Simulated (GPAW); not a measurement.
Records of electronic-structure calculations.

```cif
data_alho2
_symmetry_space_group_name_H-M 'Pmn2_1'
_symmetry_Int_Tables_number 31
_cell_length_a 2.8320
_cell_length_b 4.2242
_cell_length_c 4.7125
_cell_angle_alpha 90.000
_cell_angle_beta 90.000
_cell_angle_gamma 90.000
_cell_volume 56.38
loop_
_atom_site_label
_atom_site_type_symbol
_atom_site_symmetry_multiplicity
_atom_site_Wyckoff_symbol
_atom_site_fract_x
_atom_site_fract_y
_atom_site_fract_z
_atom_site_occupancy
Al1 Al 2 a 0.00000 0.72510 0.00000 1
H1 H 2 a 0.00000 0.80020 0.48340 1
O1 O 2 a 0.00000 0.50130 0.65600 1
O2 O 2 a 0.00000 0.00080 0.35300 1
_calc_subject 'AlHO2 (Pmn2_1): G0W0 with GPAW, start to end'
_calc_method 'DFT, LDA, plane waves, PAW (and 1 further level or step)'
_calc_program 'GPAW 26.7.0'
_calc_settings_of_one_run 'cutoff 600 eV, GPAW PAW setups 1.2.1 data release, 4×2×2 k-mesh, nbands 199'
_calc_cost '4 runs, 1.8 min in all on 4 MPI ranks of Arm Neoverse V1, shared host (the runs of this entry)'
_calc_notes 'The cell and positions come from the Crystallography Open Database and are kept as given unless a step says otherwise. Bands and cutoff are finite, so the gap is not at the basis limit. The miss can reach some tenths of an eV and take either sign; the mesh is an error of its own. The 4×2×2 mesh is coarse for this cell, which bears on the long-range parts of exchange and screening. Mesh or cutoff lie under what a gap needs, so these runs test behaviour and cost; their gaps are not to be quoted.'
_calc_lda_gap '5.97 eV, direct'
_calc_g0w0_gap_on_the_mesh '8.39 eV'
_calc_gw_settings '4×2×2 mesh, 88 bands, screening to 78 eV, Godby-Needs plasmon pole'
_calc_known_limits 'not at the basis limit; coarse k mesh'
```

[Paths, hosts, dates, memory and timing lines, banners, echoed tables and standing remarks are left out of the program output.]

[Logs are printed without paths, hosts, clocks, repeated set-up lines and the standing remarks that a program may print on its own settings, such as how far it seeks lower states.]

[Runs of the session that timed out or met a known fault of the program may be left out.]

[Hosts, paths, dates, database ids (printed as entryN), source tags and the programs' standing remarks are cut or masked in the printed files.]
